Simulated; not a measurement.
**B_Li (−1) in a 54-atom cell of LiF (Fm-3m)**

One charge state (−1) of a substitutional impurity in LiF (Fm-3m), run in a cell of 54 host atoms with 1 Li taken out and 1 B put in.

Calculated with an electronic-structure code; plane-wave PAW DFT, PBEsol; relaxation and single points of a defect supercell at fixed charge in a uniform background.

## 1. Starting point

The cell holds 54 atoms: 26 Li, 27 F and 1 B. Cell: a = 8.499 Å, b = 8.499 Å, c = 8.499 Å, α = 60.0°, β = 60.0°, γ = 60.0°. It derives from LiF (space group Fm-3m). Nearest the centre at fractional (0.667, 0.667, 0.333): B51 at 0.00 Å, F28 at 2.00 Å, F34 at 2.00 Å, F32 at 2.00 Å, F44 at 2.00 Å, F46 at 2.00 Å, F50 at 2.00 Å, Li13 at 2.83 Å. The cell carries charge −1.

Coordinates:

```xyz
54
Lattice="0.0000 6.0099 6.0099 6.0099 0.0000 6.0099 6.0099 6.0099 0.0000" Properties=species:S:1:pos:R:3 pbc="T T T"
Li    0.0000    0.0000    0.0000
F     2.0033    2.0033    2.0033
Li    2.0033    2.0033    0.0000
F     4.0066    4.0066    2.0033
Li    4.0066    4.0066    0.0000
F     6.0099    6.0099    2.0033
Li    2.0033    0.0000    2.0033
F     4.0066    2.0033    4.0066
Li    4.0066    2.0033    2.0033
F     6.0099    4.0066    4.0066
Li    6.0099    4.0066    2.0033
F     8.0132    6.0099    4.0066
Li    4.0066    0.0000    4.0066
F     6.0099    2.0033    6.0099
Li    6.0099    2.0033    4.0066
F     8.0132    4.0066    6.0099
Li    8.0132    4.0066    4.0066
F    10.0165    6.0099    6.0099
Li    0.0000    2.0033    2.0033
F     2.0033    4.0066    4.0066
Li    2.0033    4.0066    2.0033
F     4.0066    6.0099    4.0066
Li    4.0066    6.0099    2.0033
F     6.0099    8.0132    4.0066
Li    2.0033    2.0033    4.0066
F     4.0066    4.0066    6.0099
Li    4.0066    4.0066    4.0066
F     6.0099    6.0099    6.0099
Li    6.0099    6.0099    4.0066
F     8.0132    8.0132    6.0099
Li    4.0066    2.0033    6.0099
F     6.0099    4.0066    8.0132
Li    6.0099    4.0066    6.0099
F     8.0132    6.0099    8.0132
Li    8.0132    6.0099    6.0099
F    10.0165    8.0132    8.0132
Li    0.0000    4.0066    4.0066
F     2.0033    6.0099    6.0099
Li    2.0033    6.0099    4.0066
F     4.0066    8.0132    6.0099
Li    4.0066    8.0132    4.0066
F     6.0099   10.0165    6.0099
Li    2.0033    4.0066    6.0099
F     4.0066    6.0099    8.0132
Li    4.0066    6.0099    6.0099
F     6.0099    8.0132    8.0132
Li    6.0099    8.0132    6.0099
F     8.0132   10.0165    8.0132
Li    4.0066    4.0066    8.0132
F     6.0099    6.0099   10.0165
B     6.0099    6.0099    8.0132
F     8.0132    8.0132   10.0165
Li    8.0132    8.0132    8.0132
F    10.0165   10.0165   10.0165
```

Screening for the image-charge correction: ε∞ = 2.09, ε0 = 9.46, from a response run on this crystal (DFPT, PBEsol) at that run's own cell.

The cell's shortest repeat is 8.5 Å.

The total moment is held at 1 μB.

## 2. Relaxing the atoms, PBEsol

Random displacements of about 0.05 Å break the site symmetry at the start, so that the relaxation can reach a distorted minimum if there is one. Forces are taken at one point at (¼, ¼, ¼). The cell holds 1 electron more than the neutral one, with a uniform background that keeps it neutral on the whole. The electron count is odd, so at least one spin is unpaired; this run locks the moment at 1 μB.

File qm1_M1.relax/input.yaml:

```yaml
crystal:
  lattice:
    - [0.0, 2.00329385, 2.00329385]
    - [2.00329385, 0.0, 2.00329385]
    - [2.00329385, 2.00329385, 0.0]
  atoms:
    - { symbol: Li, position: [0.0, 0.0, 0.0] }
    - { symbol: F, position: [0.5, 0.5, 0.5] }
  supercell: [3, 3, 3]
  defects: [{ substitution: { at: 50, symbol: B } }]
total_charge: -1
basis:
  ecutwfc: 420
  xc_grid: 2
hamiltonian:
  xc: pbesol
  pseudopotentials: { kind: paw, paw: { folder: soft_1 }, xc_functional: pbe }
kpoints:
  mp_grid: { grid: [1, 1, 1], shift: [0.25, 0.25, 0.25] }
magnetization:
  spin_polarized: true
  initial_magnetization: 1
  spin_locking: { lock_magnetization: hard }
scf:
  occupations: { method: fixed }
  max_iter: 60
output:
  forces: true
  charged_corrections: { epsilon: 2.09, static_epsilon: 9.46 }
relax:
  f_tol: 0.02
  max_steps: 80
  random_displacement: { amplitude: 0.05, seed: 3801 }
checkpoint:
  write: "../qm1_M1.relax.run"
  compress: false
  write_wavefunctions: true
  write_every: 100000
```

On the command line:

```
> dft run input.yaml --threads 4 --pin off --max-ram 7536MiB --backend cpu --events-out ev --progress --plain --runs-dir out
```

Numbers of over 12 decimals in the logs are rounded to 6 here.

The program printed:

```text
[... repeated set-up lines and file paths are left out, and long positions are rounded to six places ...]
Engine: dft, aarch64-unknown-linux-gnu
Pseudopotentials: kind: paw
Pseudopotential: Li, paw, valence charge 3, recommended cutoff 420 eV (normal), soft_1/Li.paw
Pseudopotential: F, paw, valence charge 7, recommended cutoff 420 eV (normal), soft_1/F.paw
Pseudopotential: B, paw, valence charge 3, recommended cutoff 420 eV (normal), soft_1/B.paw
Functional definition: PBEsol
  exchange = pbesol_x
  correlation = pbesol_c
Crystal: 54 atoms, lattice volume = 434.138 Å³
Basis set: ecut = 420 eV, 8441 PW (Γ), exchange–correlation on 120×120×120 points (8 copies of the dense FFT grid, shifted against one another)
Bands: 190, of which v1, the nominal top of the filled ones, is band 136 counted from 1 (135 counted from 0)
Symmetry: 1 space group operations
k-points: 1
Non-local potential: Li, projectors of the file, l = 0: 3, l = 1: 2, l = 2: 1
Non-local potential: F, projectors of the file, l = 0: 2, l = 1: 2, l = 2: 1
Non-local potential: B, projectors of the file, l = 0: 2, l = 1: 2, l = 2: 1
PAW form: soft (Blöchl's): semilocal exchange-correlation on the pseudo side does not see the compensation charge
PAW frozen core: F, regenerated for the run's functional, and the local potential with it (the file was generated under x = pbe(κ = 0.804, μ = 0.219515), c = pbe(β = 0.066725))
PAW frozen core: B, regenerated for the run's functional, and the local potential with it (the file was generated under x = pbe(κ = 0.804, μ = 0.219515), c = pbe(β = 0.066725))
PAW one-centre angular grid: Li, 110 points (default); XC on 64 Gauss nodes
PAW one-centre angular grid: F, 110 points (default); XC on 64 Gauss nodes
PAW one-centre angular grid: B, 110 points (default); XC on 64 Gauss nodes
Initial density: superposition of atomic densities (chi_scale 0.1, normalization cell, long waves kept (reshape's long-wave potential 0.05 eV rms))
Starting moments: Σ|m| = 1 μB on 54 of 54 sites
Initial wavefunctions: pseudopotential atomic-orbital guess
Functional: x = pbesol(κ = 0.804, μ = 0.123457), c = pbesol(β = 0.046)
SCF iter   1: F=—  HF=-27106.656839 eV  |F-HF|=—  |Δ(HF+E_count)|=         —  Δρ=3.50e-2 (↑3.28e-2 ↓3.50e-2)  dr2=1.24e1  dr2_m=2.41e-2  M=1.000 μB ∫|m|=1.001 μB  β_m=0.30  ethr=3.10e-3  ⟨swp⟩=4.0  Hψ=1231  notcnv=0  defer=94
preconditioner: auto → Resta (q_TF=auto, 2.522 Å⁻¹)  ε∞=3.4  [insulator: Δε(μ)=0.396 eV  Ē_g=14.748 eV  n_scr=112 (ndim 8)  ℏωp=22.9 eV  f_vac=0.000  ε∞_Penn≈3.4]
spin=Collinear: Resta preconditioning applied to the charge; magnetization (m = ρ↑ − ρ↓) channel mixes plain (no charge-response kernel on spin).
SCF iter   2: F=—  HF=-27106.092245 eV  |F-HF|=—  |Δ(HF+E_count)|=   5.65e-1  Δρ=2.19e-2 (↑2.02e-2 ↓2.19e-2)  dr2=4.34e0  dr2_m=3.65e-2  M=1.000 μB ∫|m|=1.005 μB  β_m=0.48  ethr=3.10e-3  ⟨swp⟩=3.0  Hψ=568  notcnv=0  defer=102
SCF iter   3: F=—  HF=-27107.229277 eV  |F-HF|=—  |Δ(HF+E_count)|=    1.14e0  Δρ=9.12e-3 (↑9.12e-3 ↓8.68e-3)  dr2=8.32e-1  dr2_m=2.74e-2  M=1.000 μB ∫|m|=1.023 μB  β_m=0.67  ethr=1.60e-3  ⟨swp⟩=2.0  Hψ=452  notcnv=0  defer=102
SCF iter   4: F=—  HF=-27107.376796 eV  |F-HF|=—  |Δ(HF+E_count)|=   1.48e-1  Δρ=2.81e-3 (↑2.81e-3 ↓1.69e-3)  dr2=8.75e-2  dr2_m=6.13e-3  M=1.000 μB ∫|m|=1.043 μB  β_m=0.59  ethr=3.07e-4  ⟨swp⟩=3.0  Hψ=519  notcnv=0  defer=105
SCF iter   5: F=—  HF=-27107.370069 eV  |F-HF|=—  |Δ(HF+E_count)|=   6.73e-3  Δρ=8.09e-4 (↑8.09e-4 ↓7.84e-4)  dr2=6.98e-3  dr2_m=9.01e-5  M=1.000 μB ∫|m|=1.048 μB  β_m=0.78  ethr=3.23e-5  ⟨swp⟩=3.0  Hψ=458  notcnv=0  defer=105
SCF iter   6: F=—  HF=-27107.378000 eV  |F-HF|=—  |Δ(HF+E_count)|=   7.93e-3  Δρ=5.39e-4 (↑5.39e-4 ↓4.30e-4)  dr2=2.30e-3  dr2_m=5.35e-5  M=1.000 μB ∫|m|=1.048 μB  β_m=0.67  ethr=2.58e-6  ⟨swp⟩=2.0  Hψ=561  notcnv=0  defer=105
SCF iter   7: F=—  HF=-27107.377826 eV  |F-HF|=—  |Δ(HF+E_count)|=   1.74e-4  Δρ=8.53e-5 (↑8.53e-5 ↓6.77e-5)  dr2=1.12e-4  dr2_m=3.18e-6  M=1.000 μB ∫|m|=1.048 μB  β_m=0.71  ethr=8.51e-7  ⟨swp⟩=2.0  Hψ=463  notcnv=0  defer=105
SCF iter   8: F=—  HF=-27107.377854 eV  |F-HF|=—  |Δ(HF+E_count)|=   2.81e-5  Δρ=3.81e-5 (↑3.81e-5 ↓2.45e-5)  dr2=9.01e-6  dr2_m=1.57e-6  M=1.000 μB ∫|m|=1.048 μB  β_m=0.85  ethr=3.69e-9  ⟨swp⟩=2.0  Hψ=1103  notcnv=0
SCF iter   9: F=—  HF=-27107.377862 eV  |F-HF|=—  |Δ(HF+E_count)|=   7.35e-6  Δρ=2.44e-5 (↑2.44e-5 ↓2.12e-5)  dr2=5.07e-6  dr2_m=3.17e-7  M=1.000 μB ∫|m|=1.048 μB  β_m=0.71  ethr=3.32e-9  ⟨swp⟩=3.0  Hψ=824  notcnv=0
SCF iter  10: F=—  HF=-27107.377861 eV  |F-HF|=—  |Δ(HF+E_count)|=   6.19e-7  Δρ=6.67e-6 (↑6.67e-6 ↓4.31e-6)  dr2=2.32e-7  dr2_m=8.06e-8  M=1.000 μB ∫|m|=1.048 μB  β_m=0.85  ethr=1.87e-9  ⟨swp⟩=3.0  Hψ=824  notcnv=0
SCF iter  11: F=-27107.377861 eV  HF=-27107.377861 eV  |F-HF|=3.40e-8  |Δ(HF+E_count)|=   1.93e-7  Δρ=3.14e-6 (↑3.01e-6 ↓3.14e-6)  dr2=6.76e-8  dr2_m=1.40e-8  M=1.000 μB ∫|m|=1.048 μB  ethr=8.56e-11  ⟨swp⟩=3.0  Hψ=647  notcnv=0
SCF 1 converged in 11 iterations: F = -27107.377861 eV  dr2 = 6.76e-8
  greatest PAW one-centre occupation: 1.000 electrons in one spin orbital (limit 2), on the Li atom at site 40 (counted from 0), in its partial waves of l = 0
relax step   1: F+E_penalty+E_count = -27107.37786107 eV  Δ(F+E_penalty+E_count) = +0.000e0 eV  max|allowed force component| = 2.809e0 eV/Å  Δτ_max = 0.0000 Å  (11 SCF iters, dr2 threshold 1.00e-5 eV, accepted)
[... the SCF cycles and remarks between the steps are left out from here to the last step ...]
relax step   2: F+E_penalty+E_count = -27109.33067709 eV  Δ(F+E_penalty+E_count) = -1.953e0 eV  max|allowed force component| = 2.327e0 eV/Å  Δτ_max = 0.1683 Å  (7 SCF iters, dr2 threshold 1.00e-4 eV, accepted)
relax step   3: F+E_penalty+E_count = -27110.21435849 eV  Δ(F+E_penalty+E_count) = -8.837e-1 eV  max|allowed force component| = 3.215e-1 eV/Å  Δτ_max = 0.1966 Å  (5 SCF iters, dr2 threshold 1.00e-4 eV, accepted)
relax step   4: F+E_penalty+E_count = -27110.32913280 eV  Δ(F+E_penalty+E_count) = -1.148e-1 eV  max|allowed force component| = 2.176e-1 eV/Å  Δτ_max = 0.0571 Å  (8 SCF iters, dr2 threshold 6.46e-6 eV, accepted)
relax step   5: F+E_penalty+E_count = -27110.37784272 eV  Δ(F+E_penalty+E_count) = -4.871e-2 eV  max|allowed force component| = 1.302e-1 eV/Å  Δτ_max = 0.0427 Å  (8 SCF iters, dr2 threshold 2.96e-6 eV, accepted)
relax step   6: F+E_penalty+E_count = -27110.39224372 eV  Δ(F+E_penalty+E_count) = -1.440e-2 eV  max|allowed force component| = 2.002e-1 eV/Å  Δτ_max = 0.1007 Å  (9 SCF iters, dr2 threshold 6.06e-6 eV, accepted)
[...]
relax step  36: F+E_penalty+E_count = -27111.18576559 eV  Δ(F+E_penalty+E_count) = -1.005e-1 eV  max|allowed force component| = 7.709e-1 eV/Å  Δτ_max = 0.2000 Å  (5 SCF iters, dr2 threshold 1.00e-4 eV, accepted)
relax step  37: F+E_penalty+E_count = -27111.28412311 eV  Δ(F+E_penalty+E_count) = -9.836e-2 eV  max|allowed force component| = 1.091e0 eV/Å  Δτ_max = 0.1991 Å  (6 SCF iters, dr2 threshold 1.00e-4 eV, accepted)
relax step  38: F+E_penalty+E_count = -27111.44116773 eV  Δ(F+E_penalty+E_count) = -1.570e-1 eV  max|allowed force component| = 5.132e-1 eV/Å  Δτ_max = 0.2000 Å  (7 SCF iters, dr2 threshold 1.00e-4 eV, accepted)
relax step  39: F+E_penalty+E_count = -27111.49589791 eV  Δ(F+E_penalty+E_count) = -5.473e-2 eV  max|allowed force component| = 1.239e-1 eV/Å  Δτ_max = 0.1821 Å  (8 SCF iters, dr2 threshold 5.83e-5 eV, accepted)
relax step  40: F+E_penalty+E_count = -27111.31497353 eV  Δ(F+E_penalty+E_count) = +1.809e-1 eV  max|allowed force component| = 4.478e-1 eV/Å  Δτ_max = 0.1286 Å  (9 SCF iters, dr2 threshold 9.59e-7 eV, rejected (line search))
relax step  41: F+E_penalty+E_count = -27111.50208146 eV  Δ(F+E_penalty+E_count) = -6.184e-3 eV  max|allowed force component| = 4.713e-2 eV/Å  Δτ_max = 0.0399 Å  (10 SCF iters, accepted)
relax step  42: F+E_penalty+E_count = -27111.50227478 eV  Δ(F+E_penalty+E_count) = -1.933e-4 eV  max|allowed force component| = 4.467e-2 eV/Å  Δτ_max = 0.0056 Å  (7 SCF iters, accepted)
SCF iter   1: F=—  HF=-27111.501635 eV  |F-HF|=—  |Δ(HF+E_count)|=         —  Δρ=3.35e-4 (↑3.31e-4 ↓3.35e-4)  dr2=6.31e-4  dr2_m=1.82e-5  M=1.000 μB ∫|m|=1.053 μB  β_m=0.30  ethr=1.82e-6  ⟨swp⟩=5.0  Hψ=715  notcnv=0  defer=105
SCF iter   2: F=—  HF=-27111.501734 eV  |F-HF|=—  |Δ(HF+E_count)|=   9.91e-5  Δρ=2.36e-4 (↑2.33e-4 ↓2.36e-4)  dr2=3.13e-4  dr2_m=9.42e-6  M=1.000 μB ∫|m|=1.053 μB  β_m=0.65  ethr=2.33e-7  ⟨swp⟩=1.0  Hψ=396  notcnv=0  defer=104
SCF iter   3: F=—  HF=-27111.501858 eV  |F-HF|=—  |Δ(HF+E_count)|=   1.23e-4  Δρ=3.21e-5 (↑3.05e-5 ↓3.21e-5)  dr2=1.24e-5  dr2_m=1.17e-7  M=1.000 μB ∫|m|=1.053 μB  β_m=0.62  ethr=1.16e-7  ⟨swp⟩=2.0  Hψ=523  notcnv=0  defer=94
SCF iter   4: F=—  HF=-27111.502423 eV  |F-HF|=—  |Δ(HF+E_count)|=   5.65e-4  Δρ=1.05e-5 (↑1.05e-5 ↓1.02e-5)  dr2=1.25e-6  dr2_m=2.15e-8  M=1.000 μB ∫|m|=1.053 μB  β_m=0.69  ethr=4.57e-9  ⟨swp⟩=2.0  Hψ=505  notcnv=0  defer=94
SCF iter   5: F=—  HF=-27111.502423 eV  |F-HF|=—  |Δ(HF+E_count)|=   4.94e-8  Δρ=3.51e-6 (↑3.33e-6 ↓3.51e-6)  dr2=1.38e-7  dr2_m=3.95e-9  M=1.000 μB ∫|m|=1.053 μB  β_m=0.79  ethr=4.60e-10  ⟨swp⟩=2.0  Hψ=505  notcnv=0  defer=94
SCF iter   6: F=-27111.502423 eV  HF=-27111.502423 eV  |F-HF|=3.17e-8  |Δ(HF+E_count)|=   4.27e-8  Δρ=2.03e-6 (↑1.98e-6 ↓2.03e-6)  dr2=4.16e-8  dr2_m=4.57e-10  M=1.000 μB ∫|m|=1.053 μB  ethr=3.69e-11  ⟨swp⟩=4.0  Hψ=898  notcnv=0
SCF 43 converged in 6 iterations: F = -27111.502423 eV  dr2 = 4.16e-8
relax step  43: F+E_penalty+E_count = -27111.50242309 eV  Δ(F+E_penalty+E_count) = -1.483e-4 eV  max|allowed force component| = 1.966e-2 eV/Å  Δτ_max = 0.0092 Å  (6 SCF iters, accepted)
NSCF: frozen V_eff on 1 k-points
the band table was solved once a step of the walk had ended and its energy, with any forces and stress, was formed, with the checks that follow a solve (1803 applications of the Hamiltonian). They found nothing against the state; [...]
SCF converged after 6 iterations
Stability checked in part: among states of this total moment the steps that led to this state did not find it unstable. No probe was made; neither looks for a lower state of another moment (fixed_total_moment; see scf.lower_state_search)
Magnetization: 1.0000 μB (136.0000 up, 135.0000 down)
Absolute magnetization: 1.0542 μB (∫|ρ↑−ρ↓|, with the PAW one-centre terms)
Spin contamination: 0.0035 ħ² per cell (⟨S²⟩ above its minimum at these occupations)
Per-site moments (μB) at R_I (Å): [(2.8820789244047966e-5, 0.736205), (0.00310432, 0.810067), (3.0327024002876007e-5, 0.820065), [... 51 left out ...]
Free energy (F): -27111.502423 eV
Harris-Foulkes:  -27111.502423 eV  (|F-HF|=3.17e-8)
Internal energy: -27111.502423 eV  (E = F + TS)
E sigma→0 (E₀):  -27111.502423 eV
Fermi energy:    7.013466 (↑ 7.013466, ↓ 3.401314) eV
--- Per-component energies (eV) ---
  E_band       = -3049.575418
  E_kinetic    = 5872.647161
  E_local      = -17638.721433  (includes V_loc(G=0)·N_el)
  E_nonlocal   = 1875.673598
  E_hartree    = 6137.315790
  E_xc         = -2348.353731
  E_vxc        = -3030.324186  (∫ρ·V_xc dr)
  E_paw        = -6020.436636  (= ΣΔE_a)
  E_vpaw       = -2403.507026  (= ΣTr[D̂ρ^β])
  E_aug_tail   = 0.026313  (compensation charges beyond the density's cutoff)
  E_ewald      = -14990.814149
  E_core_change = 1.160663  (= ΣΔE_core)
  E_smearing   = -0.000000  (= −TS)
  E_closure    = 0.000000  (closes the sum)
  E_deformation_potential = -15.718469  (in the stress; not in F)
  Σ components = -27111.502423   (vs F -27111.502423, Δ=0.00e0)
--- Forces (eV/Å), atoms counted from 1 ---
  atom   1  Li     0.00014076     0.00146496    -0.00189190
  atom   2  F      0.00091982     0.00193536    -0.00541034
  [... 25 atoms left out ...]
  atom  28  F      0.00572748    -0.00322598     0.00199179
  [... 3 atoms left out ...]
  atom  32  F      0.00107486     0.00125273    -0.00372860
  [... 1 atom left out ...]
  atom  34  F     -0.00133440    -0.00406272    -0.00591428
  atom  35  Li     0.00305244     0.00653227    -0.00249443
  [... 8 atoms left out ...]
  atom  44  F      0.00205758    -0.00013431     0.00357896
  [... 1 atom left out ...]
  atom  46  F      0.00182566     0.00019994    -0.00042935
  atom  47  Li     0.00272048     0.00277195     0.00120074
  [... 2 atoms left out ...]
  atom  50  F     -0.00382637     0.00115586     0.00267299
  atom  51  B     -0.00568247     0.00301836    -0.00162490
  [... 1 atom left out ...]
  atom  53  Li    -0.00246353     0.00115918    -0.00121918
  [... 1 atom left out ...]
  max |Σ_I F_I| component: 5.31e-5 eV/Å
--- Charged-cell corrections in eV (Makov–Payne, q = -1.000 e, ε = 9.460) ---
  F (periodic)     = -27111.502423  (uncorrected; the corrections below are reported, never added to it)
  E_corr1          = +0.290309  (monopole, q²α_M/2εL)
  F Makov-Payne    = -27111.212114  (F + E_corr1; no measured alignment; for a localised charge, not one spread in a band: unchecked)
  no potential alignment in this run, which stands beside a crystal: run the host's input off dft write-host-input, and read the two finished runs by dft place-levels (neither reads a slab, a wire or a sheet, whose cell leaves a vacuum)
--- Band table (eV) ---
  k-point 0 ↑: bands = ["-39.3052", "-39.2934", "-39.2460", "-39.2330", [... 182 left out ...] "18.4036", "18.5784", "18.6099", "18.7279"]
  k-point 0 ↓: bands = ["-39.3052", "-39.2935", "-39.2457", "-39.2328", [... 182 left out ...] "18.4632", "18.6151", "18.6329", "18.8409"]
--- Relaxed structure (43 steps of the walk, 41 accepted, 0 SCFs on fresh bases) ---
  F+E_penalty+E_count = -27111.50242309 eV   max|allowed force component| = 1.966e-2 eV/Å
  atoms:
    - { symbol: Li, position: [0.010527, 0.004276, -0.004520] }
    - { symbol: F, position: [0.170934, 0.164383, 0.167369] }
    [... 25 atoms left out ...]
    - { symbol: F, position: [0.476789, 0.474808, 0.523159] }
    [... 3 atoms left out ...]
    - { symbol: F, position: [0.645826, 0.688886, 0.310488] }
    [... 1 atom left out ...]
    - { symbol: F, position: [0.477049, 0.859422, 0.523248] }
    - { symbol: Li, position: [0.339455, 0.670005, 0.654731] }
    [... 8 atoms left out ...]
    - { symbol: F, position: [0.858360, 0.474854, 0.141490] }
    [... 1 atom left out ...]
    - { symbol: F, position: [0.844785, 0.489949, 0.509508] }
    - { symbol: Li, position: [0.663954, 0.347158, 0.651812] }
    [... 2 atoms left out ...]
    - { symbol: F, position: [0.858381, 0.859516, 0.141709] }
    - { symbol: B, position: [0.537101, 0.798028, 0.201896] }
    [... 1 atom left out ...]
    - { symbol: Li, position: [0.663825, 0.671239, 0.651613] }
    [... 1 atom left out ...]
```

Elapsed: 4.8 min, on 4 threads of Arm Neoverse V2, shared host; peak memory 1.2 GiB; 19 min of CPU time.

The steps of the relaxation (22 of 43):

```tsv
step	energy less that of the first step (eV)	largest force component (eV/Å)
1	0.0000	2.8093
3	-2.8365	0.3215
5	-3.0000	0.1302
7	-3.0335	0.0992
9	-3.0519	0.1750
11	-3.0632	0.0878
13	-3.0732	0.1572
15	-3.1445	0.4182
17	-3.2205	0.4208
19	-3.2586	0.1756
21	-3.2864	0.1304
23	-3.3087	0.0807
25	-3.3605	0.2902
27	-3.3934	0.2961
29	-3.4708	0.2350
31	-3.5365	0.2730
33	-3.5967	0.2555
35	-3.7074	0.8317
37	-3.9063	1.0909
39	-4.1180	0.1239
41	-4.1242	0.0471
43	-4.1246	0.0197
```

Relaxation steps 22, 40 were tried and not accepted.

The atoms that moved most (Å, from the sites as typed, ahead of the random displacement, the mean shift of all atoms taken out):

```tsv
atom	dx	dy	dz	length
F32	-0.001	1.746	0.000	1.746
B51	0.003	-1.563	0.003	1.563
F34	0.300	0.007	0.011	0.300
F50	0.010	0.006	0.300	0.300
F44	-0.299	0.005	-0.009	0.299
F28	-0.009	0.005	-0.299	0.299
Li37	0.083	-0.017	0.195	0.213
Li49	-0.195	-0.019	-0.082	0.213
```

The largest force component ends at 0.0197 eV/Å, within the tolerance of 0.02 eV/Å. The energy fell by 4.12 eV, counted from the randomly displaced start.

Neighbours of B51 at the end:

```tsv
atom	distance (Å)
F32	1.306
Li21	2.244
Li37	2.245
Li33	2.250
Li49	2.250
Li19	2.268
F50	2.785
F34	2.785
F44	2.788
F28	2.788
```

Among the atoms that came to bonding distance: B51–F32 1.31 Å (from 2.00).

(Continued in part 2 of 2.)

[Logs are printed without paths, hosts, clocks, repeated set-up lines and the standing remarks that a program may print on its own settings, such as how far it seeks lower states.]

[Hosts, paths, dates, database ids (printed as entryN), source tags and the programs' standing remarks are cut or masked in the printed files.]

[A defect's name tells the site on which it was built; relaxed atoms can leave that site.]

[For some hosts the program warned that the k-mesh of the response run may be too coarse for force constants and the static dielectric constant; such warnings are not shown here.]
